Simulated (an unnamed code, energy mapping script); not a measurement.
# CrSBr monolayer: exchange couplings from total energies, part 3 of 3

How strongly do the moments of CrSBr monolayer couple under PBE+U (3.5 eV)? The plan is to run several orders and fit a Heisenberg model.

PBE with U = 3.5 eV on Cr d, ortho-atomic projectors; plane waves, U on orthogonalised atomic orbitals unless named otherwise, collinear spin, no spin–orbit coupling.

So far. Step 8 (Run 4 (parallel; cell B, 6 atoms)): The run ends ferromagnetic. For each magnetic atom its energy differs from the parallel run of the first cell by 2.68 meV, an error that one common reference would have brought in. Step 9 (Compensated +− start in cell B (6 atoms)): The run ends antiferromagnetic, 60.81 meV a magnetic atom above the parallel order of its cell.

**10. Parallel start in cell C (12 atoms)**

The parallel order again, as the reference for this cell.

The input, input.yaml:

```yaml
crystal:
  lattice:
    - [3.540456, 0.0, 0.0]
    - [0.0, 9.510944, 0.0]
    - [0.0, 0.0, 20.607928]
  atoms:
    - { symbol: Cr, position: [0.5, 0.0, 0.45061], spin: 3.0 }
    - { symbol: Cr, position: [0.5, 0.5, 0.45061], spin: 3.0 }
    - { symbol: S, position: [0.5, 0.25, 0.471284] }
    - { symbol: S, position: [0.5, 0.75, 0.471284] }
    - { symbol: S, position: [0.0, 0.0, 0.528716] }
    - { symbol: S, position: [0.0, 0.5, 0.528716] }
    - { symbol: Br, position: [0.0, 0.0, 0.363938] }
    - { symbol: Br, position: [0.0, 0.5, 0.363938] }
    - { symbol: Cr, position: [0.0, 0.25, 0.54939], spin: 3.0 }
    - { symbol: Cr, position: [0.0, 0.75, 0.54939], spin: 3.0 }
    - { symbol: Br, position: [0.5, 0.25, 0.636062] }
    - { symbol: Br, position: [0.5, 0.75, 0.636062] }
magnetization:
  spin_polarized: true
kpoints:
  mp_grid: { grid: [7, 3, 1] }
hamiltonian:
  xc: pbe
  hubbard:
    sites:
      - { species: Cr, l: d, u_eff: 3.5 }
      - { site: 0, l: d, u_eff: 3.5, starting_ns: [{ spin: up, occupation_matrix: cr1_major }, { spin: down, occupation_matrix: cr1_minor }] }
      - { site: 1, l: d, u_eff: 3.5, starting_ns: [{ spin: up, occupation_matrix: cr1_major }, { spin: down, occupation_matrix: cr1_minor }] }
      - { site: 8, l: d, u_eff: 3.5, starting_ns: [{ spin: up, occupation_matrix: cr5_major }, { spin: down, occupation_matrix: cr5_minor }] }
      - { site: 9, l: d, u_eff: 3.5, starting_ns: [{ spin: up, occupation_matrix: cr5_major }, { spin: down, occupation_matrix: cr5_minor }] }
    projectors: ortho-atomic
    occupation_matrices:
      cr1_major:
        matrix:
          - [0.862, 0.0, 0.0, -0.213, 0.0]
          - [0.0, 0.535, 0.0, 0.0, 0.0]
          - [0.0, 0.0, 0.981, 0.0, 0.0]
          - [-0.213, 0.0, 0.0, 0.623, 0.0]
          - [0.0, 0.0, 0.0, 0.0, 0.988]
      cr1_minor:
        matrix:
          - [0.103, 0.0, 0.0, 0.078, 0.0]
          - [0.0, 0.256, 0.0, 0.0, 0.0]
          - [0.0, 0.0, 0.061, 0.0, 0.0]
          - [0.078, 0.0, 0.0, 0.203, 0.0]
          - [0.0, 0.0, 0.0, 0.0, 0.061]
      cr5_major:
        matrix:
          - [0.862, 0.0, 0.0, -0.213, 0.0]
          - [0.0, 0.535, 0.0, 0.0, 0.0]
          - [0.0, 0.0, 0.981, 0.0, 0.0]
          - [-0.213, 0.0, 0.0, 0.623, 0.0]
          - [0.0, 0.0, 0.0, 0.0, 0.988]
      cr5_minor:
        matrix:
          - [0.103, 0.0, 0.0, 0.078, 0.0]
          - [0.0, 0.256, 0.0, 0.0, 0.0]
          - [0.0, 0.0, 0.061, 0.0, 0.0]
          - [0.078, 0.0, 0.0, 0.203, 0.0]
          - [0.0, 0.0, 0.0, 0.0, 0.061]
scf:
  occupations: { method: fermi_dirac, width: 0.05 }
output:
  eigenvalues: true
```

Started as:

```
$ dft run input.yaml --threads 4 --pin off --max-ram 8192MiB --backend cpu --events-out ev --progress --plain --runs-dir out
```

Numbers of over 12 decimals in the logs are rounded to 6 here.

Output:

```text
[...]
Crystal: 12 atoms, lattice volume = 693.932 Å³
Basis set: ecut = 420 eV, 13485 PW (Γ)
Bands: 72, of which v1, the nominal top of the filled ones, is band 54 counted from 1 (53 counted from 0)
Symmetry: 16 space group operations
[...]
k-points: 8 of 21
[...]
Starting moments: Σ|m| = 12 μB on 4 of 12 sites
[...]
k-point 1 ↑: bands = [... 50 lower, -2.9918, -2.8490, -2.8069, -2.7764, -2.6782, -2.5211, -2.1665, -2.0926, ... 14 higher]
  k-point 2 ↑: bands = [... 50 lower, -2.9565, -2.9565, -2.6330, -2.6330, -2.4200, -2.3608, -2.3608, -2.2310, ... 14 higher]
  k-point 7 ↓: bands = [... 50 lower, 1.4061, 1.4333, 1.9322, 1.9734, 2.1304, 2.1415, 2.1754, 2.2174, ... 14 higher]
Occupation matrices written to <dir>
[key lines of the parts left out:]
SCF converged after 14 iterations
Magnetization: 12.0000 μB (60.0000 up, 48.0000 down)
Free energy (F): -28253.030694 eV
Fermi energy:    -1.447004 eV
```

It took 16 s on 4 threads of Arm Neoverse V2, shared host; peak memory 1.9 GiB.

The run ends ferromagnetic. For each magnetic atom its energy differs from the parallel run of the first cell by 2.68 meV, an error that one common reference would have brought in.

**11. Run 7 (compensated +−+−; cell C, 12 atoms)**

This order reverses 0 of the 2 neighbours at 3.54 Å, 2 of the 4 neighbours at 3.60 Å and 2 of the 2 neighbours at 4.75 Å, counted for an average magnetic atom.

input.yaml: that of step 10 with these lines changed.

```diff
@@ -7,3 +7,3 @@
     - { symbol: Cr, position: [0.5, 0.0, 0.45061], spin: 3.0 }
-    - { symbol: Cr, position: [0.5, 0.5, 0.45061], spin: 3.0 }
+    - { symbol: Cr, position: [0.5, 0.5, 0.45061], spin: -3.0 }
     - { symbol: S, position: [0.5, 0.25, 0.471284] }
@@ -15,3 +15,3 @@
     - { symbol: Cr, position: [0.0, 0.25, 0.54939], spin: 3.0 }
-    - { symbol: Cr, position: [0.0, 0.75, 0.54939], spin: 3.0 }
+    - { symbol: Cr, position: [0.0, 0.75, 0.54939], spin: -3.0 }
     - { symbol: Br, position: [0.5, 0.25, 0.636062] }
@@ -28,5 +28,5 @@
       - { site: 0, l: d, u_eff: 3.5, starting_ns: [{ spin: up, occupation_matrix: cr1_major }, { spin: down, occupation_matrix: cr1_minor }] }
-      - { site: 1, l: d, u_eff: 3.5, starting_ns: [{ spin: up, occupation_matrix: cr1_major }, { spin: down, occupation_matrix: cr1_minor }] }
+      - { site: 1, l: d, u_eff: 3.5, starting_ns: [{ spin: up, occupation_matrix: cr1_minor }, { spin: down, occupation_matrix: cr1_major }] }
       - { site: 8, l: d, u_eff: 3.5, starting_ns: [{ spin: up, occupation_matrix: cr5_major }, { spin: down, occupation_matrix: cr5_minor }] }
-      - { site: 9, l: d, u_eff: 3.5, starting_ns: [{ spin: up, occupation_matrix: cr5_major }, { spin: down, occupation_matrix: cr5_minor }] }
+      - { site: 9, l: d, u_eff: 3.5, starting_ns: [{ spin: up, occupation_matrix: cr5_minor }, { spin: down, occupation_matrix: cr5_major }] }
     projectors: ortho-atomic
```

Output:

```text
[...]
Crystal: 12 atoms, lattice volume = 693.932 Å³
Basis set: ecut = 420 eV, 13485 PW (Γ)
Bands: 72, of which v1, the nominal top of the filled ones, is band 54 counted from 1 (53 counted from 0)
Symmetry: 4 space group operations
[...]
k-points: 8 of 21
[...]
Starting moments: Σ|m| = 12 μB on 4 of 12 sites
[...]
k-point 1 ↑: bands = [... 50 lower, -2.3212, -2.3035, -2.2077, -1.9863, -0.3639, 0.3216, 0.4478, 0.5012, ... 14 higher]
  k-point 2 ↑: bands = [... 50 lower, -2.4106, -2.2993, -2.2738, -1.9899, -0.2428, -0.1809, 0.0085, 0.1390, ... 14 higher]
  k-point 7 ↓: bands = [... 50 lower, -2.9826, -2.8811, -2.5670, -2.4650, -0.2212, -0.1098, 0.2671, 0.2874, ... 14 higher]
Occupation matrices written to <dir>
[key lines of the parts left out:]
SCF converged after 16 iterations
Magnetization: 0.0000 μB (54.0000 up, 54.0000 down)
Free energy (F): -28252.875043 eV
Fermi energy:    -1.152917 eV
```

Run time: 11 s. Hardware: 4 threads; peak memory 1.9 GiB.

The run ends antiferromagnetic, 38.90 meV a magnetic atom above the parallel order of its cell.

**12. Uncompensated +++− start in cell C (12 atoms)**

This order reverses 0 of the 2 neighbours at 3.54 Å, 2 of the 4 neighbours at 3.60 Å and 1 of the 2 neighbours at 4.75 Å, counted for an average magnetic atom.

input.yaml: that of step 11 with these lines changed.

```diff
@@ -7,3 +7,3 @@
     - { symbol: Cr, position: [0.5, 0.0, 0.45061], spin: 3.0 }
-    - { symbol: Cr, position: [0.5, 0.5, 0.45061], spin: -3.0 }
+    - { symbol: Cr, position: [0.5, 0.5, 0.45061], spin: 3.0 }
     - { symbol: S, position: [0.5, 0.25, 0.471284] }
@@ -28,3 +28,3 @@
       - { site: 0, l: d, u_eff: 3.5, starting_ns: [{ spin: up, occupation_matrix: cr1_major }, { spin: down, occupation_matrix: cr1_minor }] }
-      - { site: 1, l: d, u_eff: 3.5, starting_ns: [{ spin: up, occupation_matrix: cr1_minor }, { spin: down, occupation_matrix: cr1_major }] }
+      - { site: 1, l: d, u_eff: 3.5, starting_ns: [{ spin: up, occupation_matrix: cr1_major }, { spin: down, occupation_matrix: cr1_minor }] }
       - { site: 8, l: d, u_eff: 3.5, starting_ns: [{ spin: up, occupation_matrix: cr5_major }, { spin: down, occupation_matrix: cr5_minor }] }
```

Output:

```text
[...]
Crystal: 12 atoms, lattice volume = 693.932 Å³
Basis set: ecut = 420 eV, 13485 PW (Γ)
Bands: 72, of which v1, the nominal top of the filled ones, is band 54 counted from 1 (53 counted from 0)
Symmetry: 4 space group operations
[...]
k-points: 8 of 21
[...]
Starting moments: Σ|m| = 12 μB on 4 of 12 sites
[...]
k-point 1 ↑: bands = [... 50 lower, -2.8282, -2.6387, -2.5253, -2.2396, -2.1585, -2.1383, -1.9512, -0.5039, ... 14 higher]
  k-point 2 ↑: bands = [... 50 lower, -2.7266, -2.5729, -2.4567, -2.3053, -2.2488, -2.2213, -1.8780, -0.9604, ... 14 higher]
  k-point 7 ↓: bands = [... 50 lower, -2.5063, -0.1992, 0.2162, 1.1942, 1.5887, 1.6116, 1.8119, 1.9838, ... 14 higher]
Occupation matrices written to <dir>
[key lines of the parts left out:]
SCF converged after 16 iterations
Magnetization: 6.0000 μB (57.0000 up, 51.0000 down)
Free energy (F): -28252.891390 eV
Fermi energy:    -1.443215 eV
```

The job ended after 28 s (4 threads; peak memory 1.7 GiB; 1.8 min of CPU time).

The run ends ferrimagnetic, 34.82 meV a magnetic atom above the parallel order of its cell.

**13. The fit**

Each energy difference is a sum of couplings weighted by the pairs that the order reverses. A few near shells are fitted to the differences by least squares. Energies are those extrapolated to zero occupation width, not the free energies F.

The orders side by side; each is measured from the parallel order in the same cell and on the same mesh:

| order | atoms | energy (meV a magnetic atom) | moments (μB) | moments kept as typed | opposed neighbours at 3.54, 3.60, 4.75 Å |
| --- | --- | --- | --- | --- | --- |
| parallel in cell A | 12 | 0.00 | 2.94 | yes | 0, 0, 0 |
| compensated +−+− in cell A | 12 | 69.70 | 2.89 | yes | 2, 2, 2 |
| uncompensated +++− in cell A | 12 | 49.40 | 2.86 to 2.92 | yes | 1, 2, 1 |
| parallel in cell B | 6 | 0.00 | 2.94 | yes | 0, 0, 0 |
| compensated +− in cell B | 6 | 60.81 | 2.88 | yes | 0, 4, 0 |
| parallel in cell C | 12 | 0.00 | 2.94 | yes | 0, 0, 0 |
| compensated +−+− in cell C | 12 | 38.90 | 2.93 | yes | 0, 2, 2 |
| uncompensated +++− in cell C | 12 | 34.82 | 2.90 to 2.95 | yes | 0, 2, 1 |

The Heisenberg fit (each pair counts twice, positive J is ferromagnetic):

| pair | distance (Å) | neighbours | J (meV) |
| --- | --- | --- | --- |
| Cr–Cr | 3.54 | 2 | 7.62 |
| Cr–Cr | 3.60 | 4 | 7.59 |
| Cr–Cr | 4.75 | 2 | 2.15 |

These orders cannot tell some unfitted shells from fitted ones: the value at 3.54 Å holds J(3.54) − 2 J(5.93), the value at 3.60 Å holds J(3.60) + J(6.16) + J(7.63) and the value at 4.75 Å holds J(4.75) + 2 J(5.93); other unfitted shells add to the values wholly or in part. No temperature is drawn.

**14. Summary of results**

| Item | Value |
| --- | --- |
| lowest order tried | parallel |
| largest fitted value (a combination of shells), Cr–Cr at 3.54 Å | 7.62 meV |

**Reading.** Of the orders tried, CrSBr monolayer prefers parallel moments under PBE+U (3.5 eV). The largest fitted value is 7.6 meV, at 3.54 Å. It is a combination of shells that these orders cannot split, so neither its size nor its sign can be laid on that pair alone. The orders also reverse pairs at 5.93 and 6.16 Å, which are not fitted, so the fitted values hold their part too. No fitted order reverses the pairs at 7.08 Å, so their coupling is unknown and is set to zero in the model. The 5 differences hold only 3 independent equations for a pair model, so the fit of 3 couplings has none to spare and its small miss tests the pair form alone. In the fitted orders moments change by up to 2.7 % against the parallel run of the same cell, so their size stays put. With a near shell that the orders cannot separate, no temperature is given.

[Logs and program files are shortened in this print: banners, set-up blocks, solver, clock and traceback lines can be left out without a mark of their own.]

[Logs are printed without paths, hosts, clocks, repeated set-up lines and the standing remarks that a program may print on its own settings, such as how far it seeks lower states.]

[Hosts, paths, dates, database ids (printed as entryN), source tags and the programs' standing remarks are cut or masked in the printed files.]

[Where a cell is said to come from a database of computed structures, the database is the Materials Project.]
